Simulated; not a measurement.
Two G0W0 runs on Ge3N4 (P6_3/m).

```
Ge N
1.0
     8.05093    0.00000    0.00000
    -4.02547    6.97231    0.00000
     0.00000    0.00000    3.08352
Ge N
6 8
Cartesian
  5.7275 1.6419 2.3126
  1.4418 5.7811 0.7709
  0.2602 2.8331 0.7709
  3.7653 4.1392 2.3126
  2.5836 1.1912 2.3126
  -1.7020 5.3304 0.7709
  4.0255 2.3241 2.3126
  0.0000 4.6482 0.7709
  1.4755 6.7821 2.3126
  2.9152 4.6689 0.7709
  6.6112 2.1132 0.7709
  -2.5858 4.8591 2.3126
  2.5499 0.1902 0.7709
  1.1102 2.3034 2.3126
```

The cell and positions are those that the Materials Project relaxed with its own functionals (PBE, PBE+U or r2SCAN), kept fixed. PAW set soft_2, made with PBE.

The first (start PBE, 3×3×4 mesh, 795 empty bands, screening to 160 eV; 1 × NVIDIA H100 80GB HBM3 (shared by 6 runs) with 2 threads of AMD EPYC 7R13 (Zen 3), shared host) gave, on its mesh: starting gap 2.16 eV, G0W0 gap 3.64 eV, RPA ε∞ (mean) 5.08, 39 s.

Q: The second changes empty bands from 795 to 130 and screening cutoff (eV) from 160.0 to 48. What does it give?

It gave: starting gap 2.16 eV, G0W0 gap 3.47 eV, RPA ε∞ (mean) 5.21, 8.4 s. The G0W0 gap moves by −0.17 eV, +0.00 eV from the start and −0.17 eV from the correction. Σc changes by +0.67 eV at the valence top and +0.50 eV at the conduction bottom, and Σx − Vxc between them by +0.00 eV.

Limits: not at the basis limit; no spin-orbit coupling; coarse k mesh.

[Paths, hosts, dates, memory and timing lines, banners, echoed tables and standing remarks are left out of the program output.]

[Logs are printed without paths, hosts, clocks, repeated set-up lines and the standing remarks that a program may print on its own settings, such as how far it seeks lower states.]

[Runs of the session that timed out or met a known fault of the program may be left out.]

[Cells called generated may have been cut or substituted from an entry of the Crystallography Open Database or the Materials Project.]

[Hosts, paths, dates, database ids (printed as entryN), source tags and the programs' standing remarks are cut or masked in the printed files.]
